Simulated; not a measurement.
# V_Ga (0) in a 80-atom cell of Ga2O3 (R-3c), part 2 of 2

Wanted: the geometry of V_Ga at charge 0 in Ga2O3 (R-3c), and the states that it brings. We take a cell of 80 host atoms with 1 Ga taken out.

Plane-wave PAW DFT, PBEsol; relaxation and single points of a defect supercell.

So far: Set-up; Geometry, PBEsol.

## (3) Levels and charges at this geometry

Level of this step: plane-wave PAW DFT, PBEsol; single point of a neutral defect supercell on the structure relaxed with PBEsol; PAW set soft_1.

Defect states can disperse in a cell of this size, so the energy is taken again at a 2×2×2 shifted mesh, on the relaxed structure. This run also reports how far each state near the gap is spread, and the spin density at the nuclei.

The sampling is now a 2×2×2 shifted mesh.

File q0_M3.point/input.yaml:

```yaml
crystal:
  checkpoint: "../q0_M3.relax.run"
  host: checkpoint
basis:
  ecutwfc: 420
  xc_grid: 2
hamiltonian:
  xc: pbesol
  pseudopotentials: { kind: paw, paw: { folder: soft_1 }, xc_functional: pbe }
kpoints:
  mp_grid: { grid: [2, 2, 2], shift: [0.5, 0.5, 0.5] }
magnetization:
  spin_polarized: true
  initial_magnetization: 3
  spin_locking: { lock_magnetization: hard }
scf:
  occupations: { method: fermi_dirac, width: 0.01 }
  max_iter: 60
output:
  forces: true
  eigenvalues: true
  charged_corrections:
    epsilon: [4.48, 4.48, 4.34]
    static_epsilon: [13.08, 13.08, 18.82]
    defect_position: [0.572138, 0.572138, 0.572138]
  eigenstates: { localisation: true }
  populations: true
  efg: {}
checkpoint:
  read: "../q0_M3.relax.run"
  write: "../q0_M3.point.run"
  compress: false
  write_wavefunctions: false
  write_every: 100000
```

Run with:

```
$ dft run input.yaml --threads 8 --pin off --max-ram 15073MiB --backend cpu --events-out ev --progress --plain --runs-dir out
```

Numbers of over 12 decimals in the logs are rounded to 6 here.

The log of the run:

```text
[...]
crystal.checkpoint: the structure is that of <dir>, a `relax` run, at its step 7: its result, under pbesol at a charge of 0 e; 79 atoms read, 0 with a starting moment; crystal.structure_sha256 for this input is
[...]
Crystal: 79 atoms, lattice volume = 776.784 Å³
Basis set: ecut = 420 eV, 15215 PW (Γ), exchange–correlation on 144×144×144 points (8 copies of the dense FFT grid, shifted against one another)
Bands: 426, of which v1, the nominal top of the filled ones, is band 346 counted from 1 (345 counted from 0)
Symmetry: 1 space group operations
[...]
k-points: 4 of 8 (time reversal used)
[...]
Stability of the state it starts from, as read at its close in the collinear treatment: not read negative (Ritz values of 1 − χ₀K, real part plus size of imaginary part, from 0.99 to 1.2, by its mixing steps under no symmetry); [...]
Starting moments: Σ|m| = 3 μB on 79 of 79 sites; this step starts from the density that it was given
[...]
iter 1 solved again at ethr=1.01e-5 eV; its pass at ethr=3.10e-3 eV (dr2=7.00e-2 eV) is discarded
SCF iter   1: F=—  HF=-142981.594717 eV  |F-HF|=—  |Δ(HF+E_count)|=         —  Δρ=2.91e-3 (↑4.75e-4 ↓2.91e-3)  dr2=6.90e-2  dr2_m=1.48e-2  M=3.000 μB ∫|m|=3.291 μB  β_m=0.30  ethr=1.01e-5  ⟨swp⟩=6.1  Hψ=19615  notcnv=0
[...]
spin=Collinear: Kerker preconditioning applied to the charge; magnetization (m = ρ↑ − ρ↓) channel mixes plain (no charge-response kernel on spin).
SCF iter   2: F=—  HF=-142981.592173 eV  |F-HF|=—  |Δ(HF+E_count)|=   2.54e-3  Δρ=1.96e-3 (↑4.36e-4 ↓1.96e-3)  dr2=2.79e-2  dr2_m=6.71e-3  M=3.000 μB ∫|m|=3.290 μB  β_m=0.34  ethr=9.98e-6  ⟨swp⟩=2.0  Hψ=4071  notcnv=0
[...]
SCF iter  22: F=-142981.590150 eV  HF=-142981.590150 eV  |F-HF|=6.29e-9  |Δ(HF+E_count)|=  5.24e-10  Δρ=7.15e-7 (↑2.09e-7 ↓7.15e-7)  dr2=8.26e-9  dr2_m=9.06e-10  M=3.000 μB ∫|m|=3.289 μB  ethr=4.24e-12  ⟨swp⟩=2.0  Hψ=6170  notcnv=0
SCF 1 converged in 22 iterations: F = -142981.590150 eV  dr2 = 8.26e-9
[...]
SCF converged after 22 iterations
[...]
Magnetization: 3.0000 μB (347.0000 up, 344.0000 down)
Absolute magnetization: 3.2845 μB (∫|ρ↑−ρ↓|, with the PAW one-centre terms)
[...]
Per-site moments (μB) at R_I (Å): [(6.156996746250962e-5, 0.795785), (0.00017258, 0.796408), (2.8826897634561287e-5, 0.792254), [... 76 left out ...]
Free energy (F): -142981.590150 eV
[...]
Internal energy: -142981.581008 eV  (E = F + TS)
E sigma→0 (E₀):  -142981.585579 eV
Entropy (-TS):   -0.009141 eV (-0.116 meV/atom)
Fermi energy:    8.706911 (↑ 10.158379, ↓ 8.706911) eV
[...]
--- Forces (eV/Å), atoms counted from 1 ---
  atom   1  Ga     0.00325324    -0.01285066    -0.01889956
  atom   2  Ga     0.00249171    -0.01065300    -0.03634707
  [... 8 atoms left out ...]
  atom  11  Ga     0.02398651    -0.01602393     0.01749887
  [... 9 atoms left out ...]
  atom  21  Ga    -0.00941636    -0.00275836     0.02967165
  [... 13 atoms left out ...]
  atom  35  O     -0.05054903     0.01629246     0.04929470
  [... 3 atoms left out ...]
  atom  39  O     -0.02307755    -0.00837478    -0.07286031
  [... 1 atom left out ...]
  atom  41  Ga     0.00115082     0.00353979     0.01299155
  [... 15 atoms left out ...]
  atom  57  O      0.01411961    -0.05776375     0.04699463
  [... 2 atoms left out ...]
  atom  60  O      0.01377220    -0.03612592    -0.07778088
  [... 5 atoms left out ...]
  atom  66  O      0.02344535     0.04393884     0.05515169
  [... 1 atom left out ...]
  atom  68  O      0.01197033     0.02029226    -0.08523862
  [... 4 atoms left out ...]
  atom  73  Ga     0.00389710     0.00110386    -0.17253641
  [... 6 atoms left out ...]
  max |Σ_I F_I| component: 2.15e-5 eV/Å
--- PAW observables at the nuclei: V_zz in 10²¹ V/m², potentials from the cell's mean, atoms counted from 1 ---
  [... 20 lines on atoms farther from the defect left out ...]
  atom  11  Ga V_zz =    +1.823532   η = 0.8152   by run symmetry: allowed
            electrostatic potential = -4134.318632 V   contact ρ = 191119.943552 e/Å³   contact ρ_s (e/Å³): all electrons -0.475173, valence -0.466913
  [... 18 lines on atoms farther from the defect left out ...]
  atom  21  Ga V_zz =    +1.786620   η = 0.8271   by run symmetry: allowed
[...]
atom  35  O  V_zz =    -5.979793   η = 0.8484   by run symmetry: allowed
[...]
atom  39  O  V_zz =    +3.387617   η = 0.7189   by run symmetry: allowed
[...]
atom  41  Ga V_zz =    +1.757441   η = 0.8121   by run symmetry: allowed
[...]
atom  57  O  V_zz =    -5.920089   η = 0.8540   by run symmetry: allowed
[...]
atom  60  O  V_zz =    +3.261666   η = 0.7448   by run symmetry: allowed
[...]
atom  66  O  V_zz =    -5.863246   η = 0.8470   by run symmetry: allowed
[...]
atom  68  O  V_zz =    +3.237100   η = 0.7137   by run symmetry: allowed
[...]
atom  73  Ga V_zz =    +1.335324   η = 0.0087   by run symmetry: allowed
[...]
--- Band table (eV; the first three rows and the last of 8) ---
[...]
[... further k-points left out ...]
--- Löwdin populations: 79 sites ---
  site symbol       q [e]    m [muB]
     0     Ga     11.9722    -0.0022
     1     Ga     11.9780    -0.0014
  [... 8 atoms left out ...]
    10     Ga     11.9665    -0.0150
  [... 9 atoms left out ...]
    20     Ga     11.9661    -0.0152
  [... 13 atoms left out ...]
    34      O      6.5068     0.4337
  [... 3 atoms left out ...]
    38      O      6.5727     0.2428
  [... 1 atom left out ...]
    40     Ga     11.9664    -0.0152
  [... 15 atoms left out ...]
    56      O      6.5066     0.4348
  [... 2 atoms left out ...]
    59      O      6.5675     0.2561
  [... 5 atoms left out ...]
    65      O      6.5076     0.4321
  [... 1 atom left out ...]
    67      O      6.5670     0.2569
  [... 4 atoms left out ...]
    72     Ga     11.9717    -0.0133
  [... 6 atoms left out ...]
  spilling = 0.002505 (of n_electrons = 691.000000)
```

Run time: 4.7 min. Hardware: 8 threads of Arm Neoverse V1, shared host; peak memory 10 GiB; 34 min of CPU time.

In the SCF lines HF is the Harris–Foulkes energy and dr2 the Hartree energy of the density residual, in eV; the loop may stop once dr2 is under the threshold and the program's other checks hold. Hψ counts applications of the Hamiltonian.

Under PBEsol at a 2×2×2 shifted mesh the largest force component on this structure is 0.17 eV/Å, so it isn't at rest in these settings.

From eigenstates.tsv, first k-point; energies on the run's zero. The participation number counts the atoms that a state is spread over, of 79; bands count from 0.

```tsv
spin	band	energy (eV)	occupation	participation	largest share on	share
down	339	8.414	1.00	39.9	O59	0.05
down	340	8.443	1.00	38.5	O76	0.05
down	341	8.462	1.00	27.6	O57	0.09
down	342	8.650	1.00	17.2	O68	0.12
down	343	8.693	0.80	11.7	O39	0.19
down	344	8.710	0.42	8.9	O68	0.22
down	345	8.911	0.00	7.8	O35	0.20
down	346	8.936	0.00	10.1	O57	0.17
down	347	11.888	0.00	78.1	Ga3	0.02
down	348	13.686	0.00	78.1	Ga2	0.02
down	349	14.774	0.00	65.9	Ga24	0.03
up	341	8.334	1.00	38.7	O15	0.06
up	342	8.357	1.00	40.8	O10	0.04
up	343	8.367	1.00	39.2	O60	0.05
up	344	8.391	1.00	39.7	O68	0.06
up	345	8.392	1.00	31.8	O60	0.09
up	346	8.398	1.00	22.4	O39	0.15
up	347	11.847	0.00	78.0	Ga3	0.02
up	348	13.644	0.00	78.2	Ga2	0.02
up	349	14.740	0.00	66.3	Ga24	0.03
up	350	14.759	0.00	67.2	Ga44	0.03
up	351	14.767	0.00	46.5	Ga3	0.07
```

Löwdin populations of the atoms near the centre, and their excess over far atoms of the same element, which can also hold differences between inequivalent host sites (the log counts sites from 0):

```tsv
atom	distance from the centre (Å)	electrons	excess
O35	2.09	6.507	-0.133
O57	2.09	6.507	-0.133
O66	2.10	6.508	-0.132
O39	2.22	6.573	-0.067
O60	2.23	6.568	-0.072
O68	2.23	6.567	-0.073
Ga73	2.74	11.972	-0.007
Ga11	2.84	11.967	-0.012
```

The largest moments in the atoms' spheres: O57 0.36, O35 0.36, O66 0.36, O68 0.21, O60 0.21, O39 0.20 μB.

Isotropic hyperfine couplings from the contact spin densities (Fermi contact term with core polarisation, no dipolar part), the largest:

```tsv
atom	isotope	distance from the centre (Å)	contact spin density (e/Å³)	A (MHz)
Ga4	69Ga	6.01	-0.693	-36.8
Ga21	69Ga	2.85	-0.485	-25.8
Ga41	69Ga	2.86	-0.481	-25.6
Ga11	69Ga	2.84	-0.475	-25.3
Ga22	69Ga	3.66	-0.444	-23.6
Ga12	69Ga	3.67	-0.442	-23.5
Ga42	69Ga	3.67	-0.442	-23.5
Ga73	69Ga	2.74	-0.407	-21.6
Ga54	69Ga	3.33	-0.378	-20.1
Ga34	69Ga	3.32	-0.375	-20.0
```

From the caveats of place-levels on the PBEsol run of this state at a 2×2×2 shifted mesh, each cut to its opening words:

- charge 0 (3 μB): its displacements don't fall off away from the defect: farther atoms stand 0.02 Å off the host's places

## (4) Outcome

| Property | Result |
| --- | --- |
| charge | 0 |
| total moment | 3.00 μB, locked in the input |
| energy gained in the first finished relaxation of this state as set up | 2.19 eV, from the randomly displaced start |
| largest displacement from the ideal sites | 0.17 Å |
| atoms nearest to the centre | O 2.09, O 2.09, O 2.10, O 2.22, O 2.23, O 2.23 Å |
| states at the filling edge | filled in part |
| largest moment in an atom's sphere | 0.36 μB on O57; 2 others come within a tenth of that |

**Reading.** At charge 0 the cell relaxes by 2.19 eV from its start (a figure that depends in part on that start) in its first finished relaxation; after the last one (PBEsol) atoms stand up to 0.17 Å from the ideal sites. place-levels (PBEsol) holds charge 0 at 3 μB (lowest) and 1 μB (0.11 eV over the lowest), and puts (+1/0) at -0.07 eV and (0/−1) at 0.32 eV above the valence top, with a gap of 2.70 eV. The energy fell by 2.190 eV from the randomly displaced start; against the sites as typed, O66 ends farthest off, by 0.17 Å, once the mean shift is taken out. Under PBEsol at a 2×2×2 shifted mesh, some levels at the filling edge are filled in part, under a smearing of 0.01 eV. Limits: PBEsol makes the gap too small and tends to spread out bound carriers; force components of up to 0.17 eV/Å remain in a run at the final settings.

[Logs are printed without paths, hosts, clocks, repeated set-up lines and the standing remarks that a program may print on its own settings, such as how far it seeks lower states.]

[Hosts, paths, dates, database ids (printed as entryN), source tags and the programs' standing remarks are cut or masked in the printed files.]

[A defect's name tells the site on which it was built; relaxed atoms can leave that site.]

[For some hosts the program warned that the k-mesh of the response run may be too coarse for force constants and the static dielectric constant; such warnings are not shown here.]
